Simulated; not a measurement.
# Band extrema and thermoelectric coefficients of SiO2

Wanted: the gap, valleys, effective masses and constant-relaxation-time transport of SiO2.

Method: DFT PBEsol, scalar-relativistic, plane waves, PAW; PAW set soft_1.

**1. The starting structure**

Symmetry: Fddd, No. 70, orthorhombic system. Conventional cell: a = 4.719 Å, b = 9.433 Å, c = 14.726 Å, α = 90.00°, β = 90.00°, γ = 90.00°. Si has 4 O at 1.60 to 1.62 Å nearest. Nearest to O lie 2 Si at 1.60 Å. Nearest to O lie 2 Si at 1.62 Å. Farther neighbours and most contacts between anions are not listed.

Structure file:

```cif
data_structure
_symmetry_space_group_name_H-M 'P 1'
_symmetry_Int_Tables_number 1
_cell_length_a 8.7438
_cell_length_b 7.7316
_cell_length_c 5.2736
_cell_angle_alpha 82.152
_cell_angle_beta 61.159
_cell_angle_gamma 36.689
_cell_volume 163.87
loop_
_atom_site_label
_atom_site_type_symbol
_atom_site_fract_x
_atom_site_fract_y
_atom_site_fract_z
_atom_site_occupancy
Si1 Si 0.56323 0.56323 0.93677 1
Si2 Si 0.31323 0.31323 0.68677 1
Si3 Si 0.68677 0.68677 0.31323 1
Si4 Si 0.93677 0.93677 0.56323 1
O5 O 0.62500 0.12500 0.62500 1
O6 O 0.62500 0.62500 0.12500 1
O7 O 0.62500 0.62500 0.62500 1
O8 O 0.12500 0.62500 0.62500 1
O9 O 0.18656 0.81344 0.18656 1
O10 O 0.81344 0.18656 0.81344 1
O11 O 0.43656 0.06344 0.43656 1
O12 O 0.06344 0.43656 0.06344 1
```

**2. A first look on a coarse mesh**

A coarse mesh with broad smearing shows cheaply whether there is a gap and how far the cell is from rest. The later settings follow from it.

The input, input.yaml:

```yaml
crystal:
  lattice:
    - [0.0, 4.71625711, 7.3627753715]
    - [2.3595806657, 0.0, 7.3627753715]
    - [2.3595806657, 4.71625711, 0.0]
  atoms:
    - { symbol: Si, position: [0.56323108, 0.56323108, 0.93676892] }
    - { symbol: Si, position: [0.31323108, 0.31323108, 0.68676892] }
    - { symbol: Si, position: [0.68676892, 0.68676892, 0.31323108] }
    - { symbol: Si, position: [0.93676892, 0.93676892, 0.56323108] }
    - { symbol: O, position: [0.625, 0.125, 0.625] }
    - { symbol: O, position: [0.625, 0.625, 0.125] }
    - { symbol: O, position: [0.625, 0.625, 0.625] }
    - { symbol: O, position: [0.125, 0.625, 0.625] }
    - { symbol: O, position: [0.1865604, 0.8134396, 0.1865604] }
    - { symbol: O, position: [0.8134396, 0.1865604, 0.8134396] }
    - { symbol: O, position: [0.4365604, 0.0634396, 0.4365604] }
    - { symbol: O, position: [0.0634396, 0.4365604, 0.0634396] }
kpoints:
  mp_grid: { grid: [4, 4, 4] }
hamiltonian:
  xc: pbesol
  pseudopotentials: { kind: paw, paw: { folder: soft_1 }, xc_functional: pbe }
scf:
  occupations: { method: gaussian, width: 0.1 }
output:
  forces: true
  stress: true
  eigenvalues: true
basis:
  ecutwfc: 600.0
```

Command:

```
$ dft run input.yaml --threads 4 --pin off --max-ram 10240MiB --backend cpu --events-out ev --progress --plain --runs-dir out
```

Numbers of over 12 decimals in the logs are rounded to 6 here.

Log:

```text
Engine: dft, aarch64-unknown-linux-gnu
Pseudopotentials: kind: paw
Pseudopotential: Si, paw, valence charge 4, recommended cutoff 420 eV (normal), soft_1/Si.paw
Pseudopotential: O, paw, valence charge 6, recommended cutoff 420 eV (normal), soft_1/O.paw
Functional definition: PBEsol
  exchange = pbesol_x
  correlation = pbesol_c
Crystal: 12 atoms, lattice volume = 163.872 Å³
Basis set: ecut = 600 eV, 5503 PW (Γ), exchange–correlation on 144×128×90 points (8 copies of the dense FFT grid, shifted against one another)
Bands: 44, of which v1, the nominal top of the filled ones, is band 32 counted from 1 (31 counted from 0)
Symmetry: 8 space group operations
Space group: Fddd (ITA 70), of the structure as read, at distance tolerance 5.5e-5 Å
k-points: 18 of 64
Non-local potential: Si, projectors of the file, l = 0: 2, l = 1: 2, l = 2: 1
Non-local potential: O, projectors of the file, l = 0: 2, l = 1: 2, l = 2: 1
PAW form: soft (Blöchl's): semilocal exchange-correlation on the pseudo side does not see the compensation charge
PAW frozen core: Si, regenerated for the run's functional, and the local potential with it (the file was generated under x = pbe(κ = 0.804, μ = 0.219515), c = pbe(β = 0.066725))
PAW frozen core: O, regenerated for the run's functional, and the local potential with it (the file was generated under x = pbe(κ = 0.804, μ = 0.219515), c = pbe(β = 0.066725))
PAW one-centre angular grid: Si, 110 points (default); XC on 64 Gauss nodes
PAW one-centre angular grid: O, 110 points (default); XC on 64 Gauss nodes
Initial density: superposition of atomic densities (chi_scale 0.1, normalization cell, long waves kept (reshape's long-wave potential 0.01 eV rms))
Initial wavefunctions: pseudopotential atomic-orbital guess
Functional: x = pbesol(κ = 0.804, μ = 0.123457), c = pbesol(β = 0.046)
SCF iter   1: F=—  HF=-6992.598457 eV  |F-HF|=—  |Δ(HF+E_count)|=         —  Δρ=1.21e-1  dr2=2.18e1  ethr=3.10e-3  ⟨swp⟩=7.4  Hψ=4207  notcnv=0  defer=8
preconditioner: auto → Resta (q_TF=auto, 2.333 Å⁻¹)  ε∞=2.7  [insulator: Δε(μ)=7.097 eV  Ē_g=17.961 eV  σ=0.100 eV  W_gap=1.00  n_scr=30 (ndim 8)  ℏωp=23.2 eV  f_vac=0.049  D(μ)=0.00/eV (n_scr^D=0)  ε∞_Penn≈2.7]
SCF iter   2: F=—  HF=-6986.528449 eV  |F-HF|=—  |Δ(HF+E_count)|=    6.07e0  Δρ=4.14e-2  dr2=1.20e0  ethr=3.10e-3  ⟨swp⟩=4.3  Hψ=2068  notcnv=0  defer=94
SCF iter   3: F=—  HF=-6986.386150 eV  |F-HF|=—  |Δ(HF+E_count)|=   1.42e-1  Δρ=2.01e-2  dr2=3.74e-1  ethr=1.87e-3  ⟨swp⟩=2.0  Hψ=820  notcnv=0  defer=40
automatic band count: iteration 3 solves 41 bands in place of 44: the levels show a gap, and the empty bands left out lie too high to hold charge; the band table lists the bands solved (type scf.n_extra_bands for more)
SCF iter   4: F=—  HF=-6986.380403 eV  |F-HF|=—  |Δ(HF+E_count)|=   5.75e-3  Δρ=1.76e-3  dr2=4.77e-3  ethr=5.84e-4  ⟨swp⟩=3.0  Hψ=1396  notcnv=0  defer=40
SCF iter   5: F=—  HF=-6986.388313 eV  |F-HF|=—  |Δ(HF+E_count)|=   7.91e-3  Δρ=1.08e-3  dr2=1.36e-3  ethr=7.46e-6  ⟨swp⟩=2.0  Hψ=1386  notcnv=0  defer=43
SCF iter   6: F=—  HF=-6986.388306 eV  |F-HF|=—  |Δ(HF+E_count)|=   7.19e-6  Δρ=3.33e-4  dr2=1.47e-4  ethr=2.13e-6  ⟨swp⟩=2.0  Hψ=1162  notcnv=0  defer=43
SCF iter   7: F=—  HF=-6986.388390 eV  |F-HF|=—  |Δ(HF+E_count)|=   8.47e-5  Δρ=6.66e-5  dr2=5.81e-6  ethr=2.29e-7  ⟨swp⟩=2.0  Hψ=1192  notcnv=0  defer=43
SCF iter   8: F=—  HF=-6986.388375 eV  |F-HF|=—  |Δ(HF+E_count)|=   1.58e-5  Δρ=9.29e-6  dr2=1.22e-7  ethr=9.08e-9  ⟨swp⟩=2.0  Hψ=1274  notcnv=0  defer=26
automatic band count: iteration 8 solves 40 bands in place of 41: the levels show a gap, and the empty bands left out lie too high to hold charge; the band table lists the bands solved (type scf.n_extra_bands for more)
SCF iter   9: F=-6986.388375 eV  HF=-6986.388375 eV  |F-HF|=1.42e-8  |Δ(HF+E_count)|=   4.46e-7  Δρ=2.03e-6  dr2=7.60e-9  ethr=1.56e-10  ⟨swp⟩=12.7  Hψ=4117  notcnv=0
SCF 1 converged in 9 iterations: F = -6986.388375 eV  dr2 = 7.60e-9
  greatest PAW one-centre occupation: 0.860 electrons in one spin orbital (limit 2), on the O atom at site 11 (counted from 0), in its partial waves of l = 0
SCF converged after 9 iterations
Free energy (F): -6986.388375 eV
Harris-Foulkes:  -6986.388375 eV  (|F-HF|=1.42e-8)
Internal energy: -6986.388375 eV  (E = F + TS)
E sigma→0 (E₀):  -6986.388375 eV
Fermi energy:    4.551101 eV
--- Per-component energies (eV) ---
  E_band       = -331.911886
  E_kinetic    = 1552.213344
  E_local      = -4231.448808  (includes V_loc(G=0)·N_el)
  E_nonlocal   = 512.182617
  E_hartree    = 1561.975454
  E_xc         = -793.593527
  E_vxc        = -922.527385  (∫ρ·V_xc dr)
  E_paw        = -3257.469748  (= ΣΔE_a)
  E_vpaw       = -366.282189  (= ΣTr[D̂ρ^β])
  E_aug_tail   = 0.001624  (compensation charges beyond the density's cutoff)
  E_ewald      = -2330.657877
  E_core_change = 0.408546  (= ΣΔE_core)
  E_smearing   = -0.000000  (= −TS)
  E_closure    = -0.000000  (closes the sum)
  Σ components = -6986.388375   (vs F -6986.388375, Δ=0.00e0)
--- Forces (eV/Å), atoms counted from 1 ---
  atom   1  Si     0.00000000    -0.00000000    -0.09618129
  atom   2  Si    -0.00000000     0.00000000    -0.09618129
  atom   3  Si    -0.00000000     0.00000000     0.09618129
  atom   4  Si     0.00000000    -0.00000000     0.09618129
  atom   5  O      0.00000000     0.00000000    -0.00000000
  atom   6  O      0.00000000     0.00000000     0.00000000
  atom   7  O      0.00000000    -0.00000000     0.00000000
  atom   8  O      0.00000000     0.00000000    -0.00000000
  atom   9  O      0.00000000    -0.23025285     0.00000000
  atom  10  O      0.00000000     0.23025285     0.00000000
  atom  11  O      0.00000000    -0.23025285     0.00000000
  atom  12  O     -0.00000000     0.23025285    -0.00000000
  max |Σ_I F_I| component: 1.08e-19 eV/Å
--- Stress (GPa, compression-positive) ---
        2.291949       0.000000      -0.000000
        0.000000       2.862920       0.000000
       -0.000000       0.000000       2.495758
  P = ⅓ Tr σ = 2.5502 GPa (25.502 kbar)
--- Band table (eV; the first three rows and the last of 18) ---
  k-point 0: bands = [... 28 lower, 1.0619, 1.2616, 1.6612, 1.7026, 7.3996, 9.8962, 9.9649, 10.3261, ... 4 higher]
  k-point 1: bands = [... 28 lower, 0.9355, 1.2839, 1.4611, 1.5348, 8.3425, 10.3791, 10.4489, 10.6895, ... 4 higher]
  k-point 2: bands = [... 28 lower, 1.0835, 1.1282, 1.3785, 1.4374, 9.8165, 10.4251, 10.5440, 11.1214, ... 4 higher]
  k-point 17: bands = [... 28 lower, 1.0722, 1.0722, 1.5375, 1.5375, 8.5519, 8.5519, 10.4051, 10.4051, ... 4 higher]
```

It took 3.7 s on 4 threads of Arm Neoverse V2, shared host; peak memory 0.72 GiB; 13 s of CPU time.

A gap read on the k-mesh alone can miss the band edges.

This step gave:

| Property | Result |
| --- | --- |
| free energy | -6986.3884 eV |
| pressure | 2.550 GPa |
| energy per atom | -582.1990 eV |
| volume per atom | 13.66 Å³/atom |
| VBM k | 0, 0, 0 |
| CBM k | 0, 0, 0 |
| gap on the ground-state mesh | 5.697 eV |
| direct gap on the ground-state mesh | 5.697 eV |

Force by atom:

```csv
atom,x (eV/Å),y (eV/Å),z (eV/Å),size
Si1,0.000,0.000,-0.096,0.096
Si2,0.000,0.000,-0.096,0.096
Si3,0.000,0.000,0.096,0.096
Si4,0.000,0.000,0.096,0.096
O5,0.000,0.000,0.000,0.000
O6,0.000,0.000,0.000,0.000
O7,0.000,0.000,0.000,0.000
O8,0.000,0.000,0.000,0.000
O9,0.000,-0.230,0.000,0.230
O10,0.000,0.230,0.000,0.230
O11,0.000,-0.230,0.000,0.230
O12,0.000,0.230,0.000,0.230
```

The cell starts compressed (2.6 GPa), and the mesh shows a gap of 5.70 eV.

**3. Relaxing the structure**

Band edges move by tens of meV for each per cent of volume, so cell and ions are relaxed before anything is read from the bands.

Changes to input.yaml since step 2:

```diff
@@ -19,3 +19,3 @@
 kpoints:
-  mp_grid: { grid: [4, 4, 4] }
+  mp_grid: { grid: [6, 6, 6] }
 hamiltonian:
@@ -24,3 +24,3 @@
 scf:
-  occupations: { method: gaussian, width: 0.1 }
+  occupations: { method: gaussian, width: 0.02 }
 output:
@@ -31 +31,6 @@
   ecutwfc: 600.0
+relax:
+  adjacent_minimum: "off"
+  f_tol: 0.005
+  max_steps: 80
+  cell: { stress_tol: 0.05 }
```

Log:

```text
[...]
Crystal: 12 atoms, lattice volume = 163.872 Å³
Basis set: ecut = 600 eV, 5503 PW (Γ), exchange–correlation on 144×128×90 points (8 copies of the dense FFT grid, shifted against one another)
Bands: 44, of which v1, the nominal top of the filled ones, is band 32 counted from 1 (31 counted from 0)
Symmetry: 8 space group operations
[...]
k-points: 46 of 216
[...]
SCF iter   1: F=—  HF=-6992.596905 eV  |F-HF|=—  |Δ(HF+E_count)|=         —  Δρ=1.21e-1  dr2=2.19e1  ethr=3.10e-3  ⟨swp⟩=7.2  Hψ=10008  notcnv=0  defer=28
[...]
SCF iter   9: F=-6986.388424 eV  HF=-6986.388424 eV  |F-HF|=1.67e-8  |Δ(HF+E_count)|=   4.78e-7  Δρ=1.68e-6  dr2=5.91e-9  ethr=1.56e-10  ⟨swp⟩=16.0  Hψ=12864  notcnv=0
SCF 1 converged in 9 iterations: F = -6986.388424 eV  dr2 = 5.91e-9
[...]
relax step   1: F+E_penalty+E_count = -6986.38842357 eV  Δ(F+E_penalty+E_count) = +0.000e0 eV  max|allowed force component| = 2.303e-1 eV/Å  Δτ_max = 0.0000 Å  P = +2.550 GPa  Ω = 163.872 Å³  (9 SCF iters, dr2 threshold 1.00e-7 eV, accepted)
Crystal: 12 atoms, lattice volume = 164.896 Å³
Basis set: ecut = 600 eV, 5507 PW (Γ), exchange–correlation on 144×128×90 points (8 copies of the dense FFT grid, shifted against one another)
[...]
iter 1 solved again at ethr=6.08e-6 eV; its pass at ethr=3.10e-3 eV (dr2=3.89e-3 eV) is discarded
[...]
SCF iter   5: F=-6986.401521 eV  HF=-6986.401521 eV  |F-HF|=1.35e-7  |Δ(HF+E_count)|=   3.91e-6  Δρ=1.08e-5  dr2=1.65e-7  ethr=1.87e-9  ⟨swp⟩=9.6  Hψ=11111  notcnv=0
SCF 2 converged in 5 iterations: F = -6986.401521 eV  dr2 = 1.65e-7
relax step   2: F+E_penalty+E_count = -6986.40152145 eV  Δ(F+E_penalty+E_count) = -1.310e-2 eV  max|allowed force component| = 1.473e-1 eV/Å  Δτ_max = 0.0006 Å  P = +1.359 GPa  Ω = 164.896 Å³  energy of the carried Pulay correction = -1.365e-4 eV  (5 SCF iters, dr2 threshold 1.20e-6 eV, accepted)
Crystal: 12 atoms, lattice volume = 166.035 Å³
Basis set: ecut = 600 eV, 5559 PW (Γ), exchange–correlation on 144×128×90 points (8 copies of the dense FFT grid, shifted against one another)
[...]
SCF iter   5: F=-6986.407220 eV  HF=-6986.407220 eV  |F-HF|=3.49e-7  |Δ(HF+E_count)|=   5.64e-6  Δρ=7.30e-6  dr2=1.07e-7  ethr=1.87e-9  ⟨swp⟩=10.2  Hψ=11462  notcnv=0
SCF 3 converged in 5 iterations: F = -6986.407220 eV  dr2 = 1.07e-7
relax step   3: F+E_penalty+E_count = -6986.40722021 eV  Δ(F+E_penalty+E_count) = -5.699e-3 eV  max|allowed force component| = 4.145e-2 eV/Å  Δτ_max = 0.0022 Å  P = +0.003 GPa  Ω = 166.035 Å³  energy of the carried Pulay correction = -2.874e-4 eV  (5 SCF iters, dr2 threshold 1.20e-6 eV, accepted)
[...]
relax step   4: F+E_penalty+E_count = -6986.40779641 eV  Δ(F+E_penalty+E_count) = -5.762e-4 eV  max|allowed force component| = 6.191e-3 eV/Å  Δτ_max = 0.0054 Å  P = +0.002 GPa  Ω = 165.785 Å³  energy of the carried Pulay correction = -2.543e-4 eV  (5 SCF iters, dr2 threshold 1.07e-7 eV, accepted)
[...]
relax step   5: F+E_penalty+E_count = -6986.40779803 eV  Δ(F+E_penalty+E_count) = -1.628e-6 eV  max|allowed force component| = 4.979e-3 eV/Å  Δτ_max = 0.0001 Å  P = -0.002 GPa  Ω = 165.785 Å³  energy of the carried Pulay correction = -2.543e-4 eV  (4 SCF iters, dr2 threshold 2.40e-9 eV, accepted)
[...]
SCF iter   1: F=—  HF=-6986.408032 eV  |F-HF|=—  |Δ(HF+E_count)|=         —  Δρ=3.01e-5  dr2=3.97e-8  ethr=5.26e-7  ⟨swp⟩=4.3  Hψ=17409  notcnv=0
eigensolver tolerance schedule: the retry pair's looser diagonalisation over-reported the residual by 8483.96 of it (diagonalisation noise at an unbounded share of the residual, at the tolerance the schedule requests for it); recorded, not acted on — ethr = c·dr2/N_el stays at c = 1.0e-1
SCF iter   2: F=—  HF=-6986.408040 eV  |F-HF|=—  |Δ(HF+E_count)|=   7.46e-6  Δρ=1.51e-5  dr2=1.10e-8  ethr=6.20e-11  ⟨swp⟩=4.0  Hψ=5283  notcnv=0
[...]
SCF iter   4: F=-6986.408054 eV  HF=-6986.408054 eV  |F-HF|=7.65e-10  |Δ(HF+E_count)|=   5.69e-8  Δρ=2.43e-7  dr2=8.03e-11  ethr=1.00e-12  ⟨swp⟩=6.0  Hψ=10079  notcnv=0
SCF 6 converged in 4 iterations: F = -6986.408054 eV  dr2 = 8.03e-11
relax step   6: F+E_penalty+E_count = -6986.40805389 eV  Δ(F+E_penalty+E_count) = -2.559e-4 eV  max|allowed force component| = 4.970e-3 eV/Å  Δτ_max = 0.0000 Å  P = -0.002 GPa  Ω = 165.785 Å³  stress off target by 8.74e-3 GPa  SCF on the basis re-selected at this cell (its energy is not comparable with the rows above)  (4 SCF iters)
basis re-selected at this cell: Δ(F+E_penalty+E_count) = -2.559e-4 eV, ΔP = +0.000 GPa vs the last step (what re-selecting the basis moved, of the pressure what is left beyond the Pulay correction that the steps carried, after the strain that the cell walked since its last selection, with what the two solves' SCF thresholds leave and, on support functions, any second-order correction that the steps lacked; it is no m [...]
SCF converged after 4 iterations
Free energy (F): -6986.408054 eV
[...]
Internal energy: -6986.408054 eV  (E = F + TS)
E sigma→0 (E₀):  -6986.408054 eV
Fermi energy:    4.405291 eV
[...]
--- Forces (eV/Å), atoms counted from 1 ---
  atom   1  Si    -0.00000000     0.00000000    -0.00496974
  atom   2  Si     0.00000000    -0.00000000    -0.00496974
  atom   3  Si     0.00000000    -0.00000000     0.00496974
  atom   4  Si    -0.00000000     0.00000000     0.00496974
  atom   5  O      0.00000000    -0.00000000    -0.00000000
  atom   6  O      0.00000000    -0.00000000     0.00000000
  atom   7  O     -0.00000000     0.00000000    -0.00000000
  atom   8  O      0.00000000    -0.00000000    -0.00000000
  atom   9  O      0.00000000     0.00128408     0.00000000
  atom  10  O     -0.00000000    -0.00128408     0.00000000
  atom  11  O      0.00000000     0.00128408    -0.00000000
  atom  12  O      0.00000000    -0.00128408    -0.00000000
  max |Σ_I F_I| component: 1.08e-19 eV/Å
--- Stress (GPa, compression-positive) ---
       -0.008740       0.000000      -0.000000
        0.000000       0.007471      -0.000000
       -0.000000      -0.000000      -0.003365
  P = ⅓ Tr σ = -0.0015 GPa (-0.015 kbar)
--- Band table (eV; the first three rows and the last of 46) ---
  k-point 0: bands = [... 28 lower, 0.9921, 1.1614, 1.5614, 1.5932, 7.2174, 9.7523, 9.7998, 10.1531, ... 8 higher]
  k-point 1: bands = [... 28 lower, 0.9162, 1.1750, 1.4448, 1.5142, 7.6714, 9.9921, 10.0988, 10.2104, ... 8 higher]
  k-point 2: bands = [... 28 lower, 0.8864, 1.1980, 1.3124, 1.3434, 8.7284, 10.2807, 10.5350, 10.7378, ... 8 higher]
  k-point 45: bands = [... 28 lower, 0.9777, 0.9777, 1.4403, 1.4403, 8.3696, 8.3696, 10.2343, 10.2343, ... 8 higher]
--- Relaxed structure (5 steps of the walk, 5 accepted, 1 SCFs on fresh bases) ---
  F+E_penalty+E_count = -6986.40805389 eV   max|allowed force component| = 4.970e-3 eV/Å   (the final SCF, on the basis selected at the relaxed cell)
  cell:  # Å, volume = 165.7846 Å³
    - [-2.6530724716350526e-18, 4.740492, 7.390832]
    - [2.365906, 0, 7.390832]
    - [2.365906, 4.740492, -8.502416810110529e-19]
  atoms:
    - { symbol: Si, position: [0.563103, 0.563103, 0.936897] }
    - { symbol: Si, position: [0.313103, 0.313103, 0.686897] }
    - { symbol: Si, position: [0.686897, 0.686897, 0.313103] }
    - { symbol: Si, position: [0.936897, 0.936897, 0.563103] }
    - { symbol: O, position: [0.625000, 0.125000, 0.625] }
    - { symbol: O, position: [0.625000, 0.625, 0.125000] }
    - { symbol: O, position: [0.625000, 0.625000, 0.625000] }
    - { symbol: O, position: [0.125, 0.625000, 0.625000] }
    - { symbol: O, position: [0.185675, 0.814325, 0.185675] }
    - { symbol: O, position: [0.814325, 0.185675, 0.814325] }
    - { symbol: O, position: [0.435675, 0.064325, 0.435675] }
    - { symbol: O, position: [0.064325, 0.435675, 0.064325] }
```

Run time: 43 s. Hardware: 4 threads; peak memory 0.94 GiB; 2.8 min of CPU time.

The steps of the relaxation:

```csv
step,energy less that of the first step (eV),largest force component (eV/Å),pressure (GPa),volume (Å³)
1,0.0000,0.2303,2.55,163.87
2,-0.0131,0.1473,1.36,164.90
3,-0.0188,0.0414,0.00,166.04
4,-0.0194,0.0062,0.00,165.78
5,-0.0194,0.0050,0.00,165.78
6*,-0.0196,0.0050,0.00,165.78
```

Relaxation steps marked * repeat the geometry before them on a plane-wave basis chosen anew for their cell, so energy and pressure can jump there.

Forces are held to the 8 operations that the run works with; a distortion that breaks them can't arise in this run.

```csv
"conventional cell, symmetrised",before,after,change
a (Å),4.719,4.732,+0.3 %
b (Å),9.433,9.481,+0.5 %
c (Å),14.726,14.782,+0.4 %
volume (Å³/atom),13.66,13.82,+1.2 %
```

Numbers from this step:

| Item | Value |
| --- | --- |
| free energy | -6986.4081 eV |
| pressure | -0.001545 GPa |
| energy per atom | -582.2007 eV |
| volume per atom | 13.82 Å³/atom |
| gap on the ground-state mesh | 5.624 eV |
| direct gap on the ground-state mesh | 5.624 eV |

The relaxation ends with a largest force component of 0.0050 eV/Å and a pressure of 0.00 GPa.

(Part 1 of 3 ends here.)

[Launcher and loader lines and one remark on files are left out of these logs.]

[Logs are printed without paths, hosts, clocks, repeated set-up lines and the standing remarks that a program may print on its own settings, such as how far it seeks lower states.]

[Hosts, paths, dates, database ids (printed as entryN), source tags and the programs' standing remarks are cut or masked in the printed files.]
